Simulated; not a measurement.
# EuCuAs: which magnetic order is lowest, part 2 of 2

Wanted: the moments of EuCuAs and the energy of each order that was tried.

Plane-wave spin-polarised DFT; first run at PBEsol with U = 6 eV on Eu f; each input names its own settings.

So far. Step 2 (Order 1, typed as ferro ++): The run ends ferromagnetic, with moments up to 6.91 μB. Step 3 (Order 2, typed as antiferro +−): The run ends antiferromagnetic, with moments up to 6.92 μB, 1.15 meV an atom above the first run in free energy.

## 4. Start 3: antiferro q=(0,1/2,0) +−−+

Level of this step: PBEsol with U = 6 eV on Eu f; plane-wave spin-polarised DFT, collinear, default PAW files, self-consistent single point.

Wavevectors q are in fractions of the reciprocal vectors of the first cell as typed.

This order needs a doubled cell of 12 atoms.

Contents of input.yaml:

```yaml
crystal:
  lattice:
    - [4.1987926088, 0.0, 0.0]
    - [-4.1987926088, 7.2725221288, 0.0]
    - [0.0, 0.0, 8.33399635]
  atoms:
    - { symbol: Eu, position: [0.0, 0.0, 0.5], spin: 7.0 }
    - { symbol: Eu, position: [0.0, 0.5, 0.5], spin: -7.0 }
    - { symbol: Eu, position: [0.0, 0.0, 0.0], spin: -7.0 }
    - { symbol: Eu, position: [0.0, 0.5, 0.0], spin: 7.0 }
    - { symbol: Cu, position: [0.66666667, 0.166666665, 0.25] }
    - { symbol: Cu, position: [0.66666667, 0.666666665, 0.25] }
    - { symbol: Cu, position: [0.33333333, 0.333333335, 0.75] }
    - { symbol: Cu, position: [0.33333333, 0.833333335, 0.75] }
    - { symbol: As, position: [0.33333333, 0.333333335, 0.25] }
    - { symbol: As, position: [0.33333333, 0.833333335, 0.25] }
    - { symbol: As, position: [0.66666667, 0.166666665, 0.75] }
    - { symbol: As, position: [0.66666667, 0.666666665, 0.75] }
magnetization:
  spin_polarized: true
kpoints:
  mp_grid: { grid: [12, 6, 6] }
hamiltonian:
  xc: pbesol
  hubbard:
    sites: [{ species: Eu, l: f, u_eff: 6.0 }]
    projectors: ortho-atomic
scf:
  occupations: { method: fermi_dirac, width: 0.05 }
checkpoint:
  write: ground.run
  compress: false
  write_wavefunctions: false
  write_every: 100000
```

Started as:

```
$ dft run input.yaml --threads 4 --pin off --max-ram 8192MiB --backend cpu --events-out ev --progress --plain --runs-dir out
```

Numbers of over 12 decimals in the logs are rounded to 6 here.

Output:

```text
Engine: dft, aarch64-unknown-linux-gnu
Pseudopotentials: kind: paw
Pseudopotential: Eu, paw, valence charge 17, recommended cutoff 420 eV (normal), Eu.paw
Pseudopotential: Cu, paw, valence charge 19, recommended cutoff 420 eV (normal), Cu.paw
Pseudopotential: As, paw, valence charge 15, recommended cutoff 420 eV (normal), As.paw
Functional definition: PBEsol
  exchange = pbesol_x
  correlation = pbesol_c
Crystal: 12 atoms, lattice volume = 254.485 Å³
Basis set: ecut = 420 eV, 4925 PW (Γ)
[...]
SCF iter   9: F=—  HF=-80273.711059 eV  |F-HF|=—  |Δ(HF+E_count)|=   1.29e-3  Δρ=3.20e-4 (↑2.90e-4 ↓3.20e-4)  dr2=5.84e-4  dr2_m=6.64e-5  M=0.000 μB ∫|m|=28.412 μB  β_m=0.79  ethr=6.26e-7  ⟨swp⟩=2.0  Hψ=47361  notcnv=0  defer=1
SCF iter  10: F=—  HF=-80273.711164 eV  |F-HF|=—  |Δ(HF+E_count)|=   1.05e-4  Δρ=1.25e-4 (↑1.25e-4 ↓1.07e-4)  dr2=8.42e-5  dr2_m=1.58e-5  M=-0.000 μB ∫|m|=28.411 μB  β_m=0.89  ethr=2.86e-7  ⟨swp⟩=2.2  Hψ=50737  notcnv=0  defer=4
Error: SIGTERM received: cancelled by the caller after 10 completed SCF iterations
```

Run time: 5 min. Hardware: 4 threads of Arm Neoverse V2, shared host; peak memory 5.2 GiB.

Residual by cycle:

cycle, log10 residual and a bar from the least value:
```
        1        1.6 ##############################
        2        0.6 #########################
        3        0.5 ########################
        4        0.1 ######################
        5       -0.9 #################
        6       -1.4 ##############
        7       -2.1 ##########
        8       -2.9 ######
        9       -3.2 ####
       10       -4.1
```

The run was cut off at its time limit.

After 10 cycles the residual stands at 8.4e-5.

The program's message: “Error: SIGTERM received: cancelled by the caller after 10 completed SCF iterations”

## 5. Run 4 (antiferro q=(0,1/2,1/2) +−+−)

This order needs a doubled cell of 12 atoms.

input.yaml, the sections that differ from step 4:

```yaml
crystal:
  lattice:
    - [4.1987926088, 0.0, 0.0]
    - [-4.1987926088, 7.2725221288, 0.0]
    - [-2.0993963044, 3.6362610644, 8.33399635]
  atoms:
    - { symbol: Eu, position: [0.0, 0.75, 0.5], spin: 7.0 }
    - { symbol: Eu, position: [0.0, 0.25, 0.5], spin: -7.0 }
    - { symbol: Eu, position: [0.0, 0.0, 0.0], spin: 7.0 }
    - { symbol: Eu, position: [0.0, 0.5, 0.0], spin: -7.0 }
    - { symbol: Cu, position: [0.66666667, 0.041666665, 0.25] }
    - { symbol: Cu, position: [0.66666667, 0.541666665, 0.25] }
    - { symbol: Cu, position: [0.33333333, 0.958333335, 0.75] }
    - { symbol: Cu, position: [0.33333333, 0.458333335, 0.75] }
    - { symbol: As, position: [0.33333333, 0.208333335, 0.25] }
    - { symbol: As, position: [0.33333333, 0.708333335, 0.25] }
    - { symbol: As, position: [0.66666667, 0.791666665, 0.75] }
    - { symbol: As, position: [0.66666667, 0.291666665, 0.75] }
kpoints:
  mp_grid: { grid: [12, 12, 12] }
# magnetization, hamiltonian, scf, checkpoint: as in step 4
```

Output:

```text
Engine: dft, aarch64-unknown-linux-gnu
Pseudopotentials: kind: paw
Pseudopotential: Eu, paw, valence charge 17, recommended cutoff 420 eV (normal), Eu.paw
Pseudopotential: Cu, paw, valence charge 19, recommended cutoff 420 eV (normal), Cu.paw
Pseudopotential: As, paw, valence charge 15, recommended cutoff 420 eV (normal), As.paw
Functional definition: PBEsol
  exchange = pbesol_x
  correlation = pbesol_c
Error: memory limit exceeded: the `cold-start seed` phase needs 9.35 GiB against the run's memory maximum of 8.00 GiB; largest carriers: wavefunctions 5.81 GiB, hubbard atomic tables 2.99 GiB, unmodelled-tail allowance 0.36 GiB, ion tables 0.09 GiB, plane-wave basis 0.09 GiB; a later phase of this entry needs more than this one; wavefunction blocks cannot be spilled: the DFT+U terms tabulate every k-point at once
with nothing else changed it takes a maximum of at least 9.36 GiB, with nothing to spare, and 10.29 GiB leaves up to a tenth: --max-ram 10.29GiB where that set the maximum, else more of the term that did, and with no share typed, where 10.29 GiB is over 0.88 of the host's memory or its container's limit, a share of 0.88 or more that holds the maximum too (--max-ram-frac F), where one does; The budget is ten elevenths [...]
```

The job ended after 37 s (4 threads; peak memory 3.4 GiB).

The program refused the input before any cycle.

The program's message: “Error: memory limit exceeded: the `cold-start seed` phase needs 9.35 GiB against the run's memory maximum of 8.00 GiB; largest carriers: wavefunctions 5.81 GiB, hubbard atomic tables 2.99 GiB, unmodel …”

The program's reason: memory limit exceeded: the `cold-start seed` phase needs 9.35 GiB against the run's memory maximum of 8.00 GiB.

## 6. Start 5: antiferro q=(0,0,1/2) +−+−

The cell is doubled to 12 atoms to hold this order.

input.yaml, the sections that differ from step 5:

```yaml
crystal:
  lattice:
    - [4.1987926088, 0.0, 0.0]
    - [-2.0993963044, 3.6362610644, 0.0]
    - [0.0, 0.0, 16.6679927]
  atoms:
    - { symbol: Eu, position: [0.0, 0.0, 0.25], spin: 7.0 }
    - { symbol: Eu, position: [0.0, 0.0, 0.75], spin: -7.0 }
    - { symbol: Eu, position: [0.0, 0.0, 0.0], spin: 7.0 }
    - { symbol: Eu, position: [0.0, 0.0, 0.5], spin: -7.0 }
    - { symbol: Cu, position: [0.66666667, 0.33333333, 0.125] }
    - { symbol: Cu, position: [0.66666667, 0.33333333, 0.625] }
    - { symbol: Cu, position: [0.33333333, 0.66666667, 0.375] }
    - { symbol: Cu, position: [0.33333333, 0.66666667, 0.875] }
    - { symbol: As, position: [0.33333333, 0.66666667, 0.125] }
    - { symbol: As, position: [0.33333333, 0.66666667, 0.625] }
    - { symbol: As, position: [0.66666667, 0.33333333, 0.375] }
    - { symbol: As, position: [0.66666667, 0.33333333, 0.875] }
kpoints:
  mp_grid: { grid: [12, 12, 3] }
# magnetization, hamiltonian, scf, checkpoint: as in step 5
```

Output:

```text
Engine: dft, aarch64-unknown-linux-gnu
Pseudopotentials: kind: paw
Pseudopotential: Eu, paw, valence charge 17, recommended cutoff 420 eV (normal), Eu.paw
Pseudopotential: Cu, paw, valence charge 19, recommended cutoff 420 eV (normal), Cu.paw
Pseudopotential: As, paw, valence charge 15, recommended cutoff 420 eV (normal), As.paw
Functional definition: PBEsol
  exchange = pbesol_x
  correlation = pbesol_c
Crystal: 12 atoms, lattice volume = 254.485 Å³
Basis set: ecut = 420 eV, 4909 PW (Γ)
[...]
SCF iter   7: F=—  HF=-80273.729632 eV  |F-HF|=—  |Δ(HF+E_count)|=   3.90e-6  Δρ=5.06e-5 (↑5.06e-5 ↓4.85e-5)  dr2=1.68e-5  dr2_m=9.78e-9  M=0.000 μB ∫|m|=28.716 μB  β_m=0.52  ethr=3.89e-9  ⟨swp⟩=2.0  Hψ=18062  notcnv=0  defer=46
SCF iter   8: F=—  HF=-80273.729628 eV  |F-HF|=—  |Δ(HF+E_count)|=   3.39e-6  Δρ=5.40e-6 (↑5.40e-6 ↓4.65e-6)  dr2=2.19e-7  dr2_m=4.02e-9  M=-0.000 μB ∫|m|=28.716 μB  β_m=0.51  ethr=3.89e-9  ⟨swp⟩=2.0  Hψ=17871  notcnv=0  defer=46
Error: SIGTERM received: cancelled by the caller after 8 completed SCF iterations
```

Run time: 4.9 min. Hardware: 4 threads; peak memory 2.9 GiB.

The run was cut off at its time limit.

The program's message: “Error: SIGTERM received: cancelled by the caller after 8 completed SCF iterations”

## 7. Energies of the orders

Lowest of the starts tried; no proof of the ground state. Ranking, by row:

| typed order | final state | order kept | energy over the lowest (meV an atom) | energy (meV a magnetic atom) | largest moment (μB) | net moment (μB a cell) | atoms |
| --- | --- | --- | --- | --- | --- | --- | --- |
| ferro ++ | ferromagnetic | yes | 0 | 0 | 6.909 | 14.04 | 6 |
| antiferro +- | antiferromagnetic | yes | 1.152 | 3.455 | 6.916 | 0 | 6 |

## 8. What came out

```
lowest state found                : ferromagnetic (typed ferro ++)
largest site moment in that state : 6.91 μB
net moment a cell in that state   : 14.0 μB
next state                        : antiferromagnetic, 3.45 meV a magnetic atom higher
```

In words: Of the runs that finished, the ferromagnetic state from the start «ferro ++» lies lowest, with moments up to 6.91 μB, 3.5 meV a magnetic atom below the next, an antiferromagnetic state. The moments on Eu change by no more than 1 % between the orders, so they keep their size. Not in the ranking, since the run did not finish: «antiferro q=(0,1/2,0) +−−+», «antiferro q=(0,1/2,1/2) +−+−» and «antiferro q=(0,0,1/2) +−+−».

What this leaves open: Only free energies at a smearing of 0.05 eV are compared; with states at the Fermi level the differences shift at zero width. Only 2 distinct end states were reached, which is no proof of the ground state: further patterns and wavevectors are not in the ranking. Computed site moments are spin alone, inside a sphere; measured ones hold the orbital part as well. The cell is a computed entry of a database, at its computed volume; whether it is the phase that this substance takes at low temperature was not checked, so the results belong to this structure alone. The 4f shell is half filled, so it carries no orbital moment to first order.

Calculation against experiment:

| quantity | measured | PBEsol with U = 6 eV on Eu f |
| --- | --- | --- |
| moment (Eu) (μB) | 6.95 | 6.91 (-0.6 %) |

Measured values from pmc:10273232 (2023).

Verdict: The moment is off by -0.6 %. No cell relaxation is part of this session.

[Logs and program files are shortened in this print: banners, set-up blocks, solver, clock and traceback lines can be left out without a mark of their own.]

[Logs are printed without paths, hosts, clocks, repeated set-up lines and the standing remarks that a program may print on its own settings, such as how far it seeks lower states.]

[Hosts, paths, dates, database ids (printed as entryN), source tags and the programs' standing remarks are cut or masked in the printed files.]

[Where a cell is said to come from a database of computed structures, the database is the Materials Project.]
